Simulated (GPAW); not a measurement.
Two runs on TiNCl (Pmmn).

It takes space group Pmmn (No. 59, orthorhombic). The conventional cell has a = 3.258 Å, b = 3.937 Å, c = 7.803 Å, α = 90.00°, β = 90.00°, γ = 90.00°. Nearest to Ti lie 4 N at 2.01 Å and 2 Cl at 2.42 Å. N has 4 Ti at 2.01 Å nearest. Cl has 2 Ti at 2.42 Å nearest. Farther neighbours and most contacts between anions are not listed.

```
Ti N Cl
1.0
     3.25800    0.00000    0.00000
     0.00000    3.93700    0.00000
     0.00000    0.00000    7.80300
Ti N Cl
2 2 2
Cartesian
  0.0000 1.9685 0.7803
  1.6290 0.0000 7.0227
  1.6290 1.9685 7.4128
  0.0000 0.0000 0.3901
  1.6290 1.9685 2.5750
  0.0000 0.0000 5.2280
```

The cell and positions come from the Crystallography Open Database and are kept as given unless a step says otherwise.

The first (GPAW, G0W0 on LDA, PAW, 4×4×2 mesh, 227 bands, screening to 100 eV, Godby-Needs plasmon pole) moved the gap on the mesh from 0.53 eV to 1.68 eV.

What gap does the second give (GPAW, G0W0 with rALDA vertex on LDA, PAW, 4×4×2 mesh, 105 bands, screening to 60 eV, Godby-Needs plasmon pole)?

1.63 eV, that is −0.05 eV from the first. 

These stock PAW sets were not made for GW.

In the G0W0 with rALDA vertex run levels were corrected at 2 k points alone, so a gap called «on the mesh» is the least over those, and an edge elsewhere would be missed.

Wall times in the study that this comes from, which may hold more runs than are used here (GPAW, LDA, TiNCl, 6 atoms, k-mesh 4×4×2, cutoff 600 eV), all on 4 MPI ranks of Arm Neoverse V2, shared host:

| run | bands | screening cutoff | frequencies | wall time |
| --- | --- | --- | --- | --- |
| states at fixed density | 237 | – | – | 2.4 min |
| GW | 227 | 100 eV | plasmon pole | 14 min |
| GW | 105 | 60 eV | plasmon pole | 3.6 min |

Each time is that of one step. Some steps read the files of earlier runs, which need not all be listed here.

[Paths, hosts, dates, memory and timing lines, banners, echoed tables and standing remarks are left out of the program output.]

[Logs are printed without paths, hosts, clocks, repeated set-up lines and the standing remarks that a program may print on its own settings, such as how far it seeks lower states.]

[Runs of the session that timed out or met a known fault of the program may be left out.]

[Hosts, paths, dates, database ids (printed as entryN), source tags and the programs' standing remarks are cut or masked in the printed files.]
